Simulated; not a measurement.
## GaSb (F-43m): energy less the reference against strain, fitted and tested on a withheld row

The database entry behind the starting cell differs from later determinations by our own check (about 0.4 % long), so it need not match the best structure at ambient conditions.

System: GaSb (F-43m), 1 Ga and 1 Sb in the cell. From the study “GaSb (F-43m): modes against uniaxial strain along [110]”.

Method: DFT r2SCAN, scalar-relativistic, plane waves, PAW; PAW set soft_1. Settings shared by all rows: cutoff 500 eV, Gaussian occupations, smearing width 0.02 eV. Spin-orbit coupling is left out, which can matter for the heavy elements here. The PAW files were made for PBE; the program adapts parts of them to the functional of the run, but their partial waves stay those of PBE, an approximation that was not tested in this session. Only the zone centre was solved, so an instability at another wavevector cannot show here. The k mesh is shifted off Γ, so the gap on the mesh misses a band edge that lies there. The shift also lowers the symmetry that the program can use, which splits degenerate modes slightly; labels are left out.

Stress is positive in compression; energies are extrapolated to zero smearing, and E0 is that at rest; the edges not held and the atoms are relaxed in each cell; all runs use 12×12×12 k points and Gaussian smearing of 0.02 eV.

Computed values, one withheld:

```csv
strain (%),energy less the reference (meV/atom)
-4,?
-3,7.68
-2,3.33
-1,0.81
0,0.00
1,0.80
2,3.10
3,6.81
4,11.83
```

What energy less the reference should the row at strain = -4 % hold? Fit a suitable law to the other rows.

**Law.** Counted from rest, the energy starts with the square of the strain, and a cubic term holds the first anharmonic part. In symbols, E = c2 x² + c3 x³, x in %, with energy less the reference in meV/atom.

**Fit.** Least squares on 7 rows gives c2 = 0.80437 and c3 = -0.016167.

```csv
strain (%),computed,fit,computed − fit
-3,7.68,7.676,0.004
-2,3.33,3.347,-0.017
-1,0.81,0.821,-0.011
1,0.80,0.788,0.012
2,3.10,3.088,0.012
3,6.81,6.803,0.007
4,11.83,11.835,-0.005
```

The cubic term is negative, so stretching costs less than compression of the same size.

**Prediction.** At strain = -4 % the law predicts 13.905 meV/atom. The computed value is 13.95 meV/atom, 0.045 above the prediction. The row lies beyond the fitted rows, so this is an extrapolation. The miss is 4.3 times the rms residual of the fit, 0.010.

Wall times in the study that this comes from, which may hold more runs than are used here (r2SCAN, GaSb, 2 atoms, cutoff 500 eV), all on 4 threads of Arm Neoverse V2, shared host:

| run | k-mesh | runs | wall time |
| --- | --- | --- | --- |
| cell relaxation | 10×10×10 | 1 | 13 s |
| cell relaxation | 12×12×12 | 9 | 34 s to 2.7 min each |
| DFPT phonons | 12×12×12 | 9 | 2.1 to 6.9 min each |

[Logs are printed without paths, hosts, clocks, repeated set-up lines and the standing remarks that a program may print on its own settings, such as how far it seeks lower states.]

[Hosts, paths, dates, database ids (printed as entryN), source tags and the programs' standing remarks are cut or masked in the printed files.]
